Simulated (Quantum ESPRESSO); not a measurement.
# Band extrema and thermoelectric coefficients of BeS, part 4 of 5

Aim: where do the bands of BeS have their extrema, how heavy are electrons and holes, and what Seebeck coefficient follows?

Quantum ESPRESSO 7.5; DFT LDA, scalar-relativistic, plane waves, PseudoDojo norm-conserving pseudopotentials.

So far, gap on the ground-state mesh (eV): step 2 (a first look on a coarse mesh) 2.90; step 3 (relaxing the structure) 2.83. The relaxed cell has a = 4.796 Å (conventional setting).

The database entry behind the starting cell differs from later determinations by our own check (0.1 to 0.3 % short, probably kX units), so it need not match the best structure at ambient conditions.

## (6) Bands along a path

The levels are followed along a path through the zone.

A path through the symmetry points, for the eye.

File bands.in:

```
&control
  verbosity = 'high'
   calculation = 'bands'
   prefix = 'x'
   outdir = './tmp'
   pseudo_dir = './pseudo'
/
&system
  nbnd = 13
   ibrav = 0
   nat = 2
   ntyp = 2
   ecutwfc = 88.0
   occupations = 'fixed'
/
&electrons
  diago_full_acc = .true.
  diago_thr_init = 1.0d-9
   conv_thr = 1.0d-12
   mixing_beta = 0.7
   electron_maxstep = 100
/
ATOMIC_SPECIES
 Be      9.0122  Be.upf
 S      32.0600  S.upf
CELL_PARAMETERS angstrom
     0.000000000    2.397874952    2.397874952
     2.397874952    0.000000000    2.397874952
     2.397874952    2.397874952    0.000000000
ATOMIC_POSITIONS crystal
 Be     0.000000000   0.000000000   0.000000000
 S      0.250000000   0.250000000   0.250000000
K_POINTS crystal
 50
   0.000000000  0.000000000  0.000000000 1
  -0.062500000 -0.062500000  0.000000000 1
  -0.125000000 -0.125000000  0.000000000 1
  -0.187500000 -0.187500000  0.000000000 1
  -0.250000000 -0.250000000  0.000000000 1
  -0.312500000 -0.312500000  0.000000000 1
  -0.375000000 -0.375000000  0.000000000 1
  -0.437500000 -0.437500000  0.000000000 1
      [... 42 more points cut here ...]
```

The run is started by

```
OMP_NUM_THREADS=1 mpirun -n 4 pw.x -nk 4 -in bands.in > bands.out
```

Log:

```text
[banner, memory and clock lines left out]
Program PWSCF v.7.5

     Atomic positions and unit cell read from directory:
     ./tmp/x.save/

     Message from routine setup:
     using ibrav=0 with symmetry is DISCOURAGED, use correct ibrav instead

     G-vector sticks info

     bravais-lattice index     =            0
     lattice parameter (alat)  =       6.4083  a.u.
     unit-cell volume          =     186.0828 (a.u.)^3
     number of atoms/cell      =            2
     number of atomic types    =            2
     number of electrons       =        10.00
     number of Kohn-Sham states=           13
     kinetic-energy cutoff     =      88.0000  Ry
     charge density cutoff     =     352.0000  Ry
     Exchange-correlation= SLA  PW   NOGX NOGC
                           (   1   4   0   0   0   0   0)

     celldm(1)=   6.408264  celldm(2)=   0.000000  celldm(3)=   0.000000
     celldm(4)=   0.000000  celldm(5)=   0.000000  celldm(6)=   0.000000

     crystal axes: (cart. coord. in units of alat)
               a(1) = (   0.000000   0.707107   0.707107 )
               a(2) = (   0.707107   0.000000   0.707107 )
               a(3) = (   0.707107   0.707107   0.000000 )

     reciprocal axes: (cart. coord. in units 2 pi/alat)
               b(1) = ( -0.707107  0.707107  0.707107 )
               b(2) = (  0.707107 -0.707107  0.707107 )
               b(3) = (  0.707107  0.707107 -0.707107 )

     PseudoPot. # 1 for Be read from file:
     ./pseudo/Be.upf
     Pseudo is Norm-conserving, Zval =  4.0
     Using radial grid of 1358 points,  4 beta functions with:
                l(1) =   0
                l(2) =   0
                l(3) =   1
                l(4) =   1

     PseudoPot. # 2 for S  read from file:
     ./pseudo/S.upf
     Pseudo is Norm-conserving + core correction, Zval =  6.0
     Using radial grid of 1132 points,  6 beta functions with:
                l(1) =   0
                l(2) =   0
                l(3) =   1
                l(4) =   1
                l(5) =   2
                l(6) =   2

     atomic species   valence    mass     pseudopotential
     Be                4.00     9.01220     Be( 1.00)
     S                 6.00    32.06000     S ( 1.00)

     24 Sym. Ops. (no inversion) found

   Cartesian axes

     site n.     atom                  positions (alat units)
         1        Be     tau(   1) = (   0.0000000   0.0000000   0.0000000  )
         2        S      tau(   2) = (   0.3535534   0.3535534   0.3535534  )

   Crystallographic axes

     site n.     atom                  positions (cryst. coord.)
         1        Be     tau(   1) = (  0.0000000  0.0000000  0.0000000  )
         2        S      tau(   2) = (  0.2500000  0.2500000  0.2500000  )

     number of k points=    50
                       cart. coord. in units 2pi/alat
        k(    1) = (   0.0000000   0.0000000   0.0000000), wk =   0.0400000
        k(    2) = (   0.0000000   0.0000000  -0.0883883), wk =   0.0400000
        k(    3) = (   0.0000000   0.0000000  -0.1767767), wk =   0.0400000
        k(    4) = (  -0.0000000   0.0000000  -0.2651650), wk =   0.0400000
        k(    5) = (   0.0000000   0.0000000  -0.3535534), wk =   0.0400000
        k(    6) = (   0.0000000  -0.0000000  -0.4419417), wk =   0.0400000
        [...]

                       cryst. coord.
        k(    1) = (   0.0000000   0.0000000   0.0000000), wk =   0.0400000
        k(    2) = (  -0.0625000  -0.0625000   0.0000000), wk =   0.0400000
        k(    3) = (  -0.1250000  -0.1250000   0.0000000), wk =   0.0400000
        k(    4) = (  -0.1875000  -0.1875000   0.0000000), wk =   0.0400000
        k(    5) = (  -0.2500000  -0.2500000   0.0000000), wk =   0.0400000
        k(    6) = (  -0.3125000  -0.3125000   0.0000000), wk =   0.0400000
        [...]

     Dense  grid:    20827 G-vectors     FFT dimensions: (  40,  40,  40)

     Dynamical RAM for                 wfc:       0.51 MB

     Dynamical RAM for     wfc (w. buffer):       0.51 MB

     Dynamical RAM for           str. fact:       0.64 MB

     Dynamical RAM for           local pot:       0.00 MB

     Dynamical RAM for          nlocal pot:       1.03 MB

     Dynamical RAM for                qrad:       3.01 MB

     Dynamical RAM for          rho,v,vnew:       2.42 MB

     Dynamical RAM for           G-vectors:       1.35 MB

     Dynamical RAM for          h,s,v(r/c):       0.03 MB

     Dynamical RAM for          <psi|beta>:       0.01 MB

     Dynamical RAM for                 psi:       1.03 MB

     Dynamical RAM for                hpsi:       1.03 MB

     Dynamical RAM for      wfcinit/wfcrot:       1.03 MB

     The potential is recalculated from file :
     ./tmp/x.save/charge-density

     Starting wfcs are    6 randomized atomic wfcs +    7 random wfcs

     Band Structure Calculation
     Davidson diagonalization with overlap

     Computing kpt #:     1  of    13 on this pool

     Computing kpt #:     2  of    13 on this pool

     Computing kpt #:     3  of    13 on this pool

     Computing kpt #:     4  of    13 on this pool

     Computing kpt #:     5  of    13 on this pool

     Computing kpt #:     6  of    13 on this pool

     Computing kpt #:     7  of    13 on this pool

     Computing kpt #:     8  of    13 on this pool

     Computing kpt #:     9  of    13 on this pool

     Computing kpt #:    10  of    13 on this pool

     Computing kpt #:    11  of    13 on this pool

     Computing kpt #:    12  of    13 on this pool

     Computing kpt #:    13  of    13 on this pool

     ethr =  1.00E-09,  avg # of iterations = 33.9

     End of band structure calculation

          k = 0.0000 0.0000 0.0000 (  2637 PWs)   bands (ev):

   -91.5171  -8.1386   5.7563   5.7563   5.7563  11.2678  11.2678  11.2678
    11.7022  18.4379  18.4379  20.6820  22.2366

          k = 0.0000 0.0000-0.0884 (  2653 PWs)   bands (ev):

   -91.5171  -8.0758   5.4711   5.5736   5.5736  11.0876  11.5425  11.5425
    12.1136  17.7275  18.5219  20.7316  22.4073

          k = 0.0000 0.0000-0.1768 (  2633 PWs)   bands (ev):

   -91.5171  -7.8906   4.7655   5.1233   5.1233  10.7956  12.2662  12.2662
    12.8414  16.4918  18.7713  21.2010  22.9159

          k =-0.0000 0.0000-0.2652 (  2601 PWs)   bands (ev):

   -91.5171  -7.5933   3.8746   4.5741   4.5741  10.4338  13.0046  13.2656
    13.2656  16.1059  19.1783  21.9616  23.7450

     [... levels at further points cut ...]
          k = 0.0000 0.0000-0.7071 (  2586 PWs)   bands (ev):

   -91.5170  -5.8442   0.5498   2.9674   2.9674   8.5869  10.5208  18.5697
    18.5697  21.5033  21.8886  22.5216  22.5216

     XML data file, pseudopotentials, collected wavefunctions
```

Wall time 5.2 s (4 MPI ranks of Arm Neoverse V2, shared host); peak memory 0.08 GiB; 20 s of CPU time.

Electronic bands along the path, in eV, zero at the Fermi or highest occupied level of the dense run; v1 is the highest filled band, c1 the lowest empty one:

| point | v3 | v2 | v1 | c1 | c2 | c3 | c4 |
| --- | --- | --- | --- | --- | --- | --- | --- |
| Γ | 0.00 | 0.00 | 0.00 | 5.51 | 5.51 | 5.51 | 5.95 |
| halfway | -2.81 | -1.72 | -1.72 | 4.25 | 6.49 | 8.66 | 8.66 |
| X | -5.21 | -2.79 | -2.79 | 2.83 | 4.76 | 12.81 | 12.81 |
| halfway | -5.08 | -3.38 | -2.67 | 3.38 | 5.40 | 12.05 | 12.36 |
| U | -4.71 | -4.35 | -2.32 | 4.15 | 7.41 | 10.54 | 11.42 |
| jump to K | -4.71 | -4.35 | -2.32 | 4.15 | 7.41 | 10.54 | 11.42 |
| halfway | -3.68 | -2.27 | -0.63 | 6.21 | 6.78 | 7.18 | 8.69 |
| Γ | 0.00 | 0.00 | 0.00 | 5.51 | 5.51 | 5.51 | 5.95 |
| halfway | -3.45 | -0.64 | -0.64 | 5.50 | 6.44 | 6.44 | 9.33 |
| L | -6.06 | -1.09 | -1.09 | 5.47 | 6.41 | 6.41 | 11.08 |
| halfway | -5.50 | -2.90 | -1.95 | 5.90 | 6.53 | 9.14 | 10.47 |
| W | -4.37 | -4.11 | -3.57 | 6.33 | 7.88 | 8.38 | 8.96 |
| halfway | -4.96 | -3.30 | -3.22 | 4.13 | 5.82 | 11.12 | 11.41 |
| X | -5.21 | -2.79 | -2.79 | 2.83 | 4.76 | 12.81 | 12.81 |

The electronic bands as a text plot (rows in eV, shown from -6.1 to 5.9 only):

```
    5.7 |++     ++      +     ++   ++++++++++++++++++++      +
    5.2 | +++     +    +    ++                              + ++
    4.7 |    +     ++++    +                                    +
    4.2 |     ++         ++                                  +
    3.7 |       ++      +                                     +
    3.2 |         +++ ++                                       +
    2.7 |            +                                          +
    2.2 |
    1.7 |
    1.2 |
    0.7 |
    0.2 |*                           ***
   -0.3 | *                      *****  ****
   -0.8 |  **                 ***  **       ****
   -1.3 |    *              **   ****    **     *****
   -1.8 |    ***           *                        ***
   -2.3 |       ***      **     *          *         * *
   -2.8 |     **   ******     ** **                   * *      **
   -3.3 |              *                    *          * * ****
   -3.8 |       **      *   **  *                       * ***
   -4.3 |         *      ***  **             **          ***
   -4.8 |          **   ******                          *   **
   -5.3 |            ***                       *      **      ***
   -5.8 |                                       ******
         Γ           X  U|K            Γ         L        W     X
```

On this path the gap is indirect, 2.83 eV, with the valence top at Γ and the conduction bottom at X. The least direct gap is 5.51 eV.

## (7) Curvature at the band edges

The curvature is taken from levels at small steps around each extremum, in 13 directions and at two step lengths.

Changes to bands.in since step 6:

```diff
@@ -33,11 +33,11 @@
 K_POINTS crystal
- 50
-   0.000000000  0.000000000  0.000000000 1
-  -0.062500000 -0.062500000  0.000000000 1
-  -0.125000000 -0.125000000  0.000000000 1
-  -0.187500000 -0.187500000  0.000000000 1
-  -0.250000000 -0.250000000  0.000000000 1
-  -0.312500000 -0.312500000  0.000000000 1
-  -0.375000000 -0.375000000  0.000000000 1
-  -0.437500000 -0.437500000  0.000000000 1
-      [... 42 more points cut here ...]
+ 106
+   0.000000000 -0.500000000 -0.500000000 1
+   0.000000000 -0.484734654 -0.484734654 1
+   0.015265346 -0.500000000 -0.484734654 1
+   0.015265346 -0.484734654 -0.500000000 1
+   0.010794230 -0.489205770 -0.478411541 1
+  -0.010794230 -0.489205770 -0.500000000 1
+   0.010794230 -0.478411541 -0.489205770 1
+  -0.010794230 -0.500000000 -0.489205770 1
+      [... 98 more points cut here ...]
```

Log:

```text
[banner, memory and clock lines left out]
Program PWSCF v.7.5

     Atomic positions and unit cell read from directory:
     ./tmp/x.save/

     Message from routine setup:
     using ibrav=0 with symmetry is DISCOURAGED, use correct ibrav instead

     G-vector sticks info

     bravais-lattice index     =            0
     lattice parameter (alat)  =       6.4083  a.u.
     unit-cell volume          =     186.0828 (a.u.)^3
     number of atoms/cell      =            2
     number of atomic types    =            2
     number of electrons       =        10.00
     number of Kohn-Sham states=           13
     kinetic-energy cutoff     =      88.0000  Ry
     charge density cutoff     =     352.0000  Ry
     Exchange-correlation= SLA  PW   NOGX NOGC
                           (   1   4   0   0   0   0   0)

     celldm(1)=   6.408264  celldm(2)=   0.000000  celldm(3)=   0.000000
     celldm(4)=   0.000000  celldm(5)=   0.000000  celldm(6)=   0.000000

     crystal axes: (cart. coord. in units of alat)
               a(1) = (   0.000000   0.707107   0.707107 )
               a(2) = (   0.707107   0.000000   0.707107 )
               a(3) = (   0.707107   0.707107   0.000000 )

     reciprocal axes: (cart. coord. in units 2 pi/alat)
               b(1) = ( -0.707107  0.707107  0.707107 )
               b(2) = (  0.707107 -0.707107  0.707107 )
               b(3) = (  0.707107  0.707107 -0.707107 )

     PseudoPot. # 1 for Be read from file:
     ./pseudo/Be.upf
     Pseudo is Norm-conserving, Zval =  4.0
     Using radial grid of 1358 points,  4 beta functions with:
                l(1) =   0
                l(2) =   0
                l(3) =   1
                l(4) =   1

     PseudoPot. # 2 for S  read from file:
     ./pseudo/S.upf
     Pseudo is Norm-conserving + core correction, Zval =  6.0
     Using radial grid of 1132 points,  6 beta functions with:
                l(1) =   0
                l(2) =   0
                l(3) =   1
                l(4) =   1
                l(5) =   2
                l(6) =   2

     atomic species   valence    mass     pseudopotential
     Be                4.00     9.01220     Be( 1.00)
     S                 6.00    32.06000     S ( 1.00)

     24 Sym. Ops. (no inversion) found

   Cartesian axes

     site n.     atom                  positions (alat units)
         1        Be     tau(   1) = (   0.0000000   0.0000000   0.0000000  )
         2        S      tau(   2) = (   0.3535534   0.3535534   0.3535534  )

   Crystallographic axes

     site n.     atom                  positions (cryst. coord.)
         1        Be     tau(   1) = (  0.0000000  0.0000000  0.0000000  )
         2        S      tau(   2) = (  0.2500000  0.2500000  0.2500000  )

     number of k points=   106
                       cart. coord. in units 2pi/alat
        k(    1) = (  -0.7071068   0.0000000   0.0000000), wk =   0.0188679
        k(    2) = (  -0.6855183   0.0000000  -0.0000000), wk =   0.0188679
        k(    3) = (  -0.7071068   0.0215885  -0.0000000), wk =   0.0188679
        k(    4) = (  -0.7071068   0.0000000   0.0215885), wk =   0.0188679
        k(    5) = (  -0.6918414   0.0152653   0.0000000), wk =   0.0188679
        k(    6) = (  -0.6918414  -0.0152653   0.0000000), wk =   0.0188679
        [...]

                       cryst. coord.
        k(    1) = (   0.0000000  -0.5000000  -0.5000000), wk =   0.0188679
        k(    2) = (   0.0000000  -0.4847347  -0.4847347), wk =   0.0188679
        k(    3) = (   0.0152653  -0.5000000  -0.4847347), wk =   0.0188679
        k(    4) = (   0.0152653  -0.4847347  -0.5000000), wk =   0.0188679
        k(    5) = (   0.0107942  -0.4892058  -0.4784115), wk =   0.0188679
        k(    6) = (  -0.0107942  -0.4892058  -0.5000000), wk =   0.0188679
        [...]

     Dense  grid:    20827 G-vectors     FFT dimensions: (  40,  40,  40)

     Dynamical RAM for                 wfc:       0.51 MB

     Dynamical RAM for     wfc (w. buffer):       0.51 MB

     Dynamical RAM for           str. fact:       0.64 MB

     Dynamical RAM for           local pot:       0.00 MB

     Dynamical RAM for          nlocal pot:       1.03 MB

     Dynamical RAM for                qrad:       3.01 MB

     Dynamical RAM for          rho,v,vnew:       2.42 MB

     Dynamical RAM for           G-vectors:       1.35 MB

     Dynamical RAM for          h,s,v(r/c):       0.03 MB

     Dynamical RAM for          <psi|beta>:       0.01 MB

     Dynamical RAM for                 psi:       1.03 MB

     Dynamical RAM for                hpsi:       1.03 MB

     Dynamical RAM for      wfcinit/wfcrot:       1.03 MB

     The potential is recalculated from file :
     ./tmp/x.save/charge-density

     Starting wfcs are    6 randomized atomic wfcs +    7 random wfcs

     Band Structure Calculation
     Davidson diagonalization with overlap

     Computing kpt #:     1  of    27 on this pool

     Computing kpt #:     2  of    27 on this pool

     Computing kpt #:     3  of    27 on this pool

     Computing kpt #:     4  of    27 on this pool

     Computing kpt #:     5  of    27 on this pool

     Computing kpt #:     6  of    27 on this pool

     Computing kpt #:     7  of    27 on this pool

     Computing kpt #:     8  of    27 on this pool

     Computing kpt #:     9  of    27 on this pool

     Computing kpt #:    10  of    27 on this pool

     Computing kpt #:    11  of    27 on this pool

     Computing kpt #:    12  of    27 on this pool

     Computing kpt #:    13  of    27 on this pool

     Computing kpt #:    14  of    27 on this pool

     Computing kpt #:    15  of    27 on this pool

     Computing kpt #:    16  of    27 on this pool

[...]
Computing kpt #:    20  of    27 on this pool

     Computing kpt #:    21  of    27 on this pool

     Computing kpt #:    22  of    27 on this pool

     Computing kpt #:    23  of    27 on this pool

     Computing kpt #:    24  of    27 on this pool

     Computing kpt #:    25  of    27 on this pool

     Computing kpt #:    26  of    27 on this pool

     Computing kpt #:    27  of    27 on this pool

     ethr =  1.00E-09,  avg # of iterations = 43.0

     End of band structure calculation

          k =-0.7071 0.0000 0.0000 (  2586 PWs)   bands (ev):

   -91.5170  -5.8442   0.5498   2.9674   2.9674   8.5869  10.5208  18.5697
    18.5697  21.5033  21.8886  22.5216  22.5216

          k =-0.6855 0.0000-0.0000 (  2586 PWs)   bands (ev):

   -91.5170  -5.8525   0.5620   2.9716   2.9716   8.5945  10.5259  18.5323
    18.5323  21.4671  21.8733  22.5637  22.5637

          k =-0.7071 0.0216-0.0000 (  2586 PWs)   bands (ev):

   -91.5170  -5.8437   0.5536   2.9585   2.9586   8.6089  10.5380  18.5476
    18.5491  21.4401  21.7804  22.4914  22.5901

          k =-0.7071 0.0000 0.0216 (  2586 PWs)   bands (ev):

   -91.5170  -5.8437   0.5536   2.9585   2.9586   8.6089  10.5380  18.5476
    18.5491  21.4401  21.7804  22.4914  22.5901

     [... levels at further points cut ...]
          k = 0.0093-0.0093-0.0093 (  2637 PWs)   bands (ev):

   -91.5171  -8.1365   5.7387   5.7536   5.7536  11.2672  11.2726  11.2726
    11.7209  18.4254  18.4254  20.6785  22.2380

     XML data file, pseudopotentials, collected wavefunctions
```

Elapsed: 11 s, on 4 MPI ranks; peak memory 0.08 GiB; 44 s of CPU time.

Numbers from this step:

```yaml
gap: 2.830 eV
least_direct_gap_at_the_extrema: 5.511 eV
```

Principal masses from central differences at 0.008 and 0.03 1/Å; none where several bands meet, where no mass tensor could be fitted or where the gap at the point is too small for a parabola; 0.04 and 0.08 1/Å away from Γ, extrapolated to zero step, since the plane-wave count jumps with k. Band extrema:

| band | point | k1 | k2 | k3 | valleys in the zone | degeneracy | E - E_VBM (eV) | direct gap there (eV) | m1 (m_e) | m2 (m_e) | m3 (m_e) | DOS mass of one valley (m_e) | conductivity mass (m_e) | non-parabolicity (1/eV) |
| --- | --- | --- | --- | --- | --- | --- | --- | --- | --- | --- | --- | --- | --- | --- |
| conduction | X | 0 | 0.5 | 0.5 | 3 | 1 | 2.83 | 5.62 | 0.276 | 0.276 | 0.796 | 0.393 | 0.353 | - |
| valence | Γ | 0 | 0 | 0 | 1 | 3 | 0 | 5.511 | - | - | - | - | - | - |

Cartesian directions of the cell. Directional masses, by row:

| band | point | branch from the edge | offset from the edge (eV) | m along 100 (m_e) | m along 010 (m_e) | m along 001 (m_e) | m along 110 (m_e) | m along 101 (m_e) | m along 011 (m_e) | m along 111 (m_e) |
| --- | --- | --- | --- | --- | --- | --- | --- | --- | --- | --- |
| conduction | X | 1 | 0 | 0.796 | 0.276 | 0.276 | 0.41 | 0.41 | 0.276 | 0.353 |
| valence | Γ | 1 | 0 | 0.528 | 0.528 | 0.528 | 4.21 | 4.21 | 4.21 | 1.27 |
| valence | Γ | 2 | 0 | 0.528 | 0.528 | 0.528 | 0.528 | 0.528 | 0.528 | 1.27 |
| valence | Γ | 3 | 0 | 0.338 | 0.338 | 0.338 | 0.217 | 0.217 | 0.217 | 0.193 |

The band alignment (eV, zero at the valence-band maximum):

|  | energy (eV) |
| --- | --- |
| conduction X | 2.83 |
| valence Γ | 0.00 |
| valence Γ | 0.00 |
| valence Γ | 0.00 |

The refined gap is 2.830 eV, within a few meV of the value on the ground-state mesh. The valence top is threefold here, which spin–orbit coupling would split.

(Continued in part 5 of 5.)

[Launcher and loader lines and one remark on files are left out of these logs.]

[Logs are printed without paths, hosts, clocks, repeated set-up lines and the standing remarks that a program may print on its own settings, such as how far it seeks lower states.]

[Hosts, paths, dates, database ids (printed as entryN), source tags and the programs' standing remarks are cut or masked in the printed files.]
